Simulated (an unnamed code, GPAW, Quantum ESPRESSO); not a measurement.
# The valence band of CdSe as photoemission sees it, part 2 of 7

What would valence photoemission of CdSe look like, and what sets its shape?

unnamed code, Quantum ESPRESSO 7.5 and GPAW 26.7.0; DFT, PBEsol, plane-wave PAW, default files, scalar-relativistic (the session's first sound run).

So far: The structure; Self-consistent run, DOS and bands.

The database entry behind the starting cell differs from later determinations by our own check (inner coordinate of an old entry), so it need not match the best structure at ambient conditions.

**2. Self-consistent run, DOS and bands (continued)**

Broadened DOS, unweighted empty DOS against E, zero at the valence-band maximum; read off at these points:

```
E (eV)  broadened DOS, unweighted empty DOS (states/eV/cell)
 0.250                                                7.6e-5
 0.500                                                9.0e-4
 0.750                                               0.00507
 1.000                                                0.0171
 1.250                                                0.0411
 1.500                                                0.0762
 1.750                                                 0.127
 2.000                                                 0.221
 2.250                                                 0.404
 2.500                                                 0.752
 2.750                                                  1.42
 3.000                                                  2.18
 3.250                                                  2.71
 3.425                                                  2.86
 3.500                                                  2.80
 3.750                                                  2.17
 4.000                                                  1.47
 4.250                                                  1.03
 4.500                                                  1.10
 4.750                                                  2.57
 5.000                                                  4.02
 5.250                                                  3.54
 5.500                                                  2.56
 5.750                                                  1.97
 6.000                                                  2.42
 6.250                                                  3.64
 6.425                                                  3.95
 6.500                                                  3.82
 6.750                                                  3.08
 7.000                                                  2.75
 7.250                                                  3.10
 7.425                                                  3.30
 7.500                                                  3.28
 7.750                                                  3.03
 8.000                                                  2.67
 8.250                                                  2.20
 8.500                                                  1.86
 8.750                                                  1.64
 9.000                                                  1.82
```

ELF in the ac plane at fractional y = 0.333, with atoms of Cd and Se within 0.2 Å of it. It is the smooth field of the valence electrons, not physical close to the nuclei.

Ten even steps from '0' (0.02) to '9' (0.87), each cell a mean:
```
21112589877886
31113688524787
41113788413788
41013688756887
31002578989886
10001367888864
00000123444332
00000111122111
11111112444321
12322124676531
24543225798531
46664224787521
57775313555422
57776322333212
56765321121113
45654311111112
23332100000001
11111000000000
01110000111000
11111123454321
11111246777753
21111368888874
```
Columns run along a (4.3 Å), rows up along c (7.0 Å). Atoms in or near the plane, at fractional coordinates: Cd at (0.67, 0.50), Se at (0.67, 0.88).

Valence density in the ac plane at fractional y = 0.333, with atoms of Cd and Se within 0.2 Å of it. It is the smooth field of the valence electrons, not physical close to the nuclei.

Ten steps, logarithmic in the rise over the least value, from '0' (0 e/Å³) to '9' (33 e/Å³), each cell a mean:
```
00000112465321
00000124798521
00000124898521
00000013576421
00000012343210
00000001121100
00000000111100
00000001122100
00000012454310
00000014787521
00000125898631
00000125788631
01110113566421
01110001232110
00000000010000
00000000000000
00000000000000
00000000000000
00000000000000
00000000000000
00000000111100
00000011222110
```
Columns run along a (4.3 Å), rows up along c (7.0 Å). Atoms in or near the plane, at fractional coordinates: Cd at (0.67, 0.50), Se at (0.67, 0.88).

Electrostatic potential energy in the ac plane at fractional y = 0.333, with atoms of Cd and Se within 0.2 Å of it. With pseudopotentials it is smooth inside the atoms' cores, unlike the true potential.

Ten even steps from '0' (-18 eV) to '9' (12 eV), each cell a mean:
```
88888872232268
88888852465247
99999852565337
99999862344258
99999985222479
99999998766899
99999998878899
99999987656789
99999974211368
99999851000147
99999840000037
89999851000037
88888863100258
98889986434588
99999998878899
99999999999999
99999999999999
99999999999999
99999999999999
99899999999999
98888999888899
88888987434689
```
Columns run along a (4.3 Å; values clipped at the 3rd and 97th percentile), rows up along c (7.0 Å). Atoms in or near the plane, at fractional coordinates: Cd at (0.67, 0.50), Se at (0.67, 0.88).

Recipe: projected DOS times atomic cross section and asymmetry factor (linear light, 10° from the polarisation), occupied states only, Fermi edge at 300 K, a Lorentzian width of 0.2 eV growing by 0.08 eV per eV of binding energy, and a resolution of 0.1 eV. Curves are cut 10 eV under the photon energy, above any shell that the free atom's threshold puts out of reach, or at the lower edge of the window: 11.1 eV at 21.2 eV, 14.1 eV at 100 eV, 14.1 eV at 1486.7 eV and 14.1 eV at 5950 eV. A star in tables and legends marks shells that hold the states left over by the projection (1.1 % of the filled ones), a stand-in for orbitals that the files don't project on. Matrix elements of the solid and inelastic losses aren't modelled, nor non-dipole terms, which matter above 3 keV.

How the area divides among the shells (%):

```
shell  21.2 eV  100 eV  1486.7 eV  5950 eV
Cd 5s      0.0     1.5        1.2      5.0
Cd 4d     22.7    81.1       78.3     48.3
Se 4s      0.0    11.5        8.1     29.7
Se 4p     77.0     5.9       12.3     16.7
```

Cross sections used, in Mb an electron:

```
shell  21.2 eV  100 eV  1486.7 eV  5950 eV
Cd 5s   0.0084   0.020     3.6e-4   2.6e-5
Cd 4d     0.96   0.086     0.0026   3.2e-5
Se 4s        -   0.065     0.0011   6.6e-5
Se 4p      2.0   0.027     6.9e-4   1.9e-5
```

At this level the gap is 0.58 eV on the path.

**3. With spin–orbit coupling**

This step: DFT, PBEsol, plane-wave PAW, default files, with spin-orbit coupling (unnamed code).

Spin–orbit coupling splits and shifts levels of heavy atoms, so the bands are solved again with spinors.

The input, input.yaml:

```yaml
crystal:
  lattice:
    - [4.3, 0.0, 0.0]
    - [-2.15, 3.7239092363, 0.0]
    - [0.0, 0.0, 7.02]
  atoms:
    - { symbol: Cd, position: [0.6666666667, 0.3333333333, 0.5] }
    - { symbol: Cd, position: [0.3333333333, 0.6666666667, 0.0] }
    - { symbol: Se, position: [0.6666666667, 0.3333333333, 0.885] }
    - { symbol: Se, position: [0.3333333333, 0.6666666667, 0.385] }
kpoints:
  mp_grid: { grid: [6, 6, 4] }
  band_path:
    path:
      - [[0.0, 0.0, 0.0], [0.5, 0.0, 0.0], [0.333333, 0.333333, 0.0], [0.0, 0.0, 0.0], [0.0, 0.0, 0.5], [0.5, 0.0, 0.5], [0.333333, 0.333333, 0.5], [0.0, 0.0, 0.5]]
      - [[0.5, 0.0, 0.5], [0.5, 0.0, 0.0]]
      - [[0.333333, 0.333333, 0.5], [0.333333, 0.333333, 0.0]]
    npoints: 10
scf:
  occupations: { method: fermi_dirac, width: 0.02 }
  n_extra_bands: 24
hamiltonian:
  xc: pbesol
  pseudopotentials: { kind: paw_fr }
output:
  forces: true
  stress: true
  dos:
    projected: true
    de: 0.05
    e_range: [-28, 12]
    nscf_kmesh: { grid: [12, 12, 6] }
    method: { smearing: { sigma: 0.08, scheme: gaussian } }
  fatbands: true
magnetization:
  noncollinear: true
  spin_orbit: true
```

The run is started by

```
> dft run input.yaml --threads 4 --pin off --max-ram 8192MiB --backend cpu --events-out ev --progress --plain --runs-dir out
```

Numbers of over 12 decimals in the logs are rounded to 6 here.

What it wrote:

```text
[...]
non-collinear run that drives no moment, with spin-orbit: no starting moment large enough to seed its density (crystal.atoms[].spin), no starting occupations that ask for one, no magnetisation constraint and no magnetic field, so the semilocal B_xc is pinned to zero
Crystal: 4 atoms, lattice volume = 112.410 Å³
Basis set: ecut = 420 eV, 2189 PW (Γ), exchange–correlation on 60×60×96 points (8 copies of the dense FFT grid, shifted against one another)
Bands: 96, of which v1, the nominal top of the filled ones, is band 72 counted from 1 (71 counted from 0)
Symmetry: 12 space group operations + 12 with time reversal
[...]
k-points: 21 of 144 (time reversal used)
Projection manifold: j_resolved (fully-relativistic pseudo-atomic orbitals)
[...]
SCF iter   1: F=—  HF=-27225.536605 eV  |F-HF|=—  |Δ(HF+E_count)|=         —  Δρ=5.08e-2  dr2=2.95e0  dr2_m=0.00e0 (ungated)  ethr=3.10e-3  |M|=0.00e0 ∫|m|=0.00e0 μB  |m|>n=0.0e0 m-floor=0.0e0 τ_xc=0.0e0  β_m=0.30  ⟨swp⟩=7.0  Hψ=9410  notcnv=0  defer=160
[...]
spin=Noncollinear: Resta preconditioning applied to the charge; magnetization (m_x, m_y, m_z) channels mix plain (no charge-response kernel on spin).
SCF iter   2: F=—  HF=-27224.739428 eV  |F-HF|=—  |Δ(HF+E_count)|=   7.97e-1  Δρ=2.82e-2  dr2=8.86e-1  dr2_m=0.00e0 (ungated)  ethr=3.10e-3  |M|=0.00e0 ∫|m|=0.00e0 μB  |m|>n=0.0e0 m-floor=0.0e0 τ_xc=0.0e0  β_m=0.46  ⟨swp⟩=3.0  Hψ=3090  notcnv=0  defer=396
[...]
SCF iter   9: F=-27224.392965 eV  HF=-27224.392965 eV  |F-HF|=5.91e-9  |Δ(HF+E_count)|=   2.97e-7  Δρ=1.71e-6  dr2=3.75e-9  dr2_m=0.00e0 (ungated)  ethr=1.39e-10  |M|=0.00e0 ∫|m|=0.00e0 μB  |m|>n=0.0e0 m-floor=0.0e0 τ_xc=0.0e0  ⟨swp⟩=11.4  Hψ=9965  notcnv=0
SCF 1 converged in 9 iterations: F = -27224.392965 eV  dr2 = 3.75e-9
[...]
NSCF: frozen V_eff on 93 k-points
[...]
SCF converged after 9 iterations
Magnetization: |M| = 0.0000 μB,  M = (+0.0000, +0.0000, +0.0000) μB
Absolute magnetization: 0.0000 μB (∫|m|)
  site 0: m = (+0.0000, +0.0000, +0.0000) μB, |m| = 0.0000 μB  (R = 1.08 Å)
  site 1: m = (+0.0000, +0.0000, +0.0000) μB, |m| = 0.0000 μB  (R = 1.08 Å)
  site 2: m = (+0.0000, +0.0000, +0.0000) μB, |m| = 0.0000 μB  (R = 1.08 Å)
  site 3: m = (+0.0000, +0.0000, +0.0000) μB, |m| = 0.0000 μB  (R = 1.08 Å)
Free energy (F): -27224.392965 eV
[...]
Internal energy: -27224.392965 eV  (E = F + TS)
E sigma→0 (E₀):  -27224.392965 eV
Entropy (-TS):   -0.000000 eV (-0.000 meV/atom)
Fermi energy:    7.700074 eV
[...]
--- Forces (eV/Å), atoms counted from 1 ---
  atom   1  Cd    -0.00000000     0.00000000     0.26511174
  atom   2  Cd    -0.00000000    -0.00000000     0.26511174
  atom   3  Se     0.00000000     0.00000000    -0.26512436
  atom   4  Se    -0.00000000    -0.00000000    -0.26512436
  max |Σ_I F_I| component: 2.52e-5 eV/Å
--- Stress (GPa, compression-positive) ---
        0.731262       0.000000       0.000000
        0.000000       0.731262      -0.000000
        0.000000      -0.000000      -1.096327
  P = ⅓ Tr σ = 0.1221 GPa (1.221 kbar)
--- Band table (eV; the first three rows and the last of 21) ---
  k-point 0: bands = [... 68 lower, 7.4584, 7.4584, 7.4638, 7.4638, 7.9250, 7.9250, 9.3607, 9.3607, ... 20 higher]
  k-point 1: bands = [... 68 lower, 7.1172, 7.1172, 7.3491, 7.3491, 8.9893, 8.9893, 9.4653, 9.4653, ... 20 higher]
  k-point 2: bands = [... 68 lower, 7.0837, 7.0837, 7.0837, 7.0837, 9.5851, 9.5851, 9.5851, 9.5851, ... 20 higher]
  k-point 20: bands = [... 68 lower, 6.2496, 6.2496, 6.3049, 6.3049, 11.0192, 11.0192, 11.0821, 11.0821, ... 20 higher]
```

Elapsed: 4.4 min, on 4 threads of Arm Neoverse N1, shared host; peak memory 1.5 GiB.

This step gave:

| Property | Result |
| --- | --- |
| free energy | -27224.3930 eV |
| Fermi energy | 7.700 eV |
| pressure | 0.1221 GPa |
| gap on the k-mesh | 0.4612 eV |
| share of occupied states in no projected shell | 0.0108 of the occupied states in the window |
| gap on the path | 0.4612 eV |
| least direct gap on the path | 0.4612 eV |

Electronic bands along the path, in eV, zero at the valence-band maximum; v1 is the highest filled band, c1 the lowest empty one:

```
    point     v4     v3     v2     v1    c1    c2    c3    c4
        Γ  -0.01  -0.01   0.00   0.00  0.46  0.46  1.90  1.90
  halfway  -0.68  -0.67  -0.47  -0.44  2.40  2.42  3.22  3.25
        M  -1.41  -1.41  -0.94  -0.94  3.01  3.01  3.11  3.11
  halfway  -1.65  -1.55  -1.45  -1.37  3.71  3.76  4.05  4.08
        K  -1.97  -1.93  -1.83  -1.83  4.14  4.14  4.47  4.65
  halfway  -0.93  -0.93  -0.66  -0.63  2.86  2.86  3.86  3.92
        Γ  -0.01  -0.01   0.00   0.00  0.46  0.46  1.90  1.90
  halfway  -0.35  -0.35  -0.12  -0.12  1.53  1.53  2.00  2.00
        A  -0.38  -0.38  -0.38  -0.38  2.12  2.12  2.12  2.12
  halfway  -1.04  -1.04  -1.03  -1.03  3.17  3.17  3.19  3.19
        L  -1.38  -1.38  -1.38  -1.38  2.76  2.76  2.76  2.76
  halfway  -1.28  -1.28  -1.22  -1.22  3.26  3.26  3.32  3.32
        H  -1.21  -1.21  -1.16  -1.16  3.56  3.56  3.62  3.62
  halfway  -1.39  -1.39  -1.28  -1.28  3.52  3.52  3.60  3.60
        A  -0.38  -0.38  -0.38  -0.38  2.12  2.12  2.12  2.12
jump to L  -1.38  -1.38  -1.38  -1.38  2.76  2.76  2.76  2.76
  halfway  -1.27  -1.27  -1.06  -1.06  2.61  2.61  3.15  3.15
        M  -1.41  -1.41  -0.94  -0.94  3.01  3.01  3.11  3.11
jump to H  -1.21  -1.21  -1.16  -1.16  3.56  3.56  3.62  3.62
  halfway  -1.59  -1.58  -1.53  -1.53  4.03  4.13  4.17  4.17
        K  -1.97  -1.93  -1.83  -1.83  4.14  4.14  4.47  4.65
```

Of the projections kept (Cd s, Cd d, Se s, Se p, not projected), the largest for each band there; the rest of the weight can lie on other orbitals:

```
point         v4         v3         v2         v1                  c1                  c2                  c3                  c4
    Γ  Se p 0.91  Se p 0.91  Se p 0.92  Se p 0.92           Cd s 0.71           Cd s 0.71           Cd s 0.59           Cd s 0.59
    M  Se p 0.89  Se p 0.89  Se p 0.91  Se p 0.91           Cd s 0.50           Cd s 0.50  not projected 0.46  not projected 0.46
    K  Se p 0.90  Se p 0.91  Se p 0.91  Se p 0.91  not projected 0.97  not projected 0.97           Cd s 0.57           Cd s 0.56
    Γ  Se p 0.91  Se p 0.91  Se p 0.92  Se p 0.92           Cd s 0.71           Cd s 0.71           Cd s 0.59           Cd s 0.59
    A  Se p 0.91  Se p 0.91  Se p 0.91  Se p 0.91           Cd s 0.54           Cd s 0.54           Cd s 0.54           Cd s 0.54
    L  Se p 0.91  Se p 0.91  Se p 0.91  Se p 0.91  not projected 0.46  not projected 0.46  not projected 0.46  not projected 0.46
```

This run's widths, added to any smearing of the DOS itself: Gaussian 0.35 eV, Lorentzian 0.1 eV plus 0.03 an eV of depth. Table of intensity by binding energy, zero at the valence-band maximum; values in % of the maximum within 13 eV:

```
binding energy (eV)  21.2 eV  40.8 eV  150 eV  1486.7 eV  8047.8 eV
                 -1    0.912    0.137   0.498      0.206      0.323
                  0     7.91    0.463    3.55       1.03       1.77
                  1     89.4     3.76    39.0       10.1       18.4
                  2     68.8     2.88    31.3       7.97       15.7
                  3     26.3     1.52    14.8       3.81       9.43
                  4     44.9     2.49    29.6       7.02       22.0
                  5     3.69     1.23    2.71       1.55       2.36
                  6     2.46     3.14    2.55       3.24       2.95
                  7     22.9     41.9    27.9       42.3       35.4
                  8     44.7     77.6    46.5       77.7       59.7
                  9     4.02     6.71    4.71       6.81       5.81
                 10     1.04     1.66    2.42       1.85       2.68
                 11    0.510    0.880    4.82       1.44       4.92
                 12        -     2.20    54.7       9.14       54.7
                 13        -    0.877    21.2       3.57       21.3
                 14        -    0.285    3.06      0.662       3.09
```

Spectra as before, but with a recipe of its own (widths, and in some runs the light), which changes peak heights and what is resolved: Gaussian 0.35 eV, Lorentzian 0.1 eV plus 0.03 times the binding energy, linear light, analyser at 0°, Fermi edge at 20 K; some photon energies differ too.

The two runs compared:

```
                         quantity  this run  base run  difference
             gap on the path (eV)    0.4612    0.5768      -0.116
least direct gap on the path (eV)    0.4612    0.5768      -0.116
           gap on the k-mesh (eV)   0.46120   0.57683      -0.116
```

One result that differs is the gap on the k-mesh, 0.461 eV against 0.577 eV.

(Part 2 of 7 ends here.)

[Logs are printed without paths, hosts, clocks, repeated set-up lines and the standing remarks that a program may print on its own settings, such as how far it seeks lower states.]

[Hosts, paths, dates, database ids (printed as entryN), source tags and the programs' standing remarks are cut or masked in the printed files.]

[Maps of the electrostatic potential energy from the unnamed code leave out the sawtooth potential of an applied field or a dipole correction, so their vacuum need not be flat; work functions include it.]

[Peak lists hold at most the 14 tallest peaks of each spectrum; further lines can be left out.]
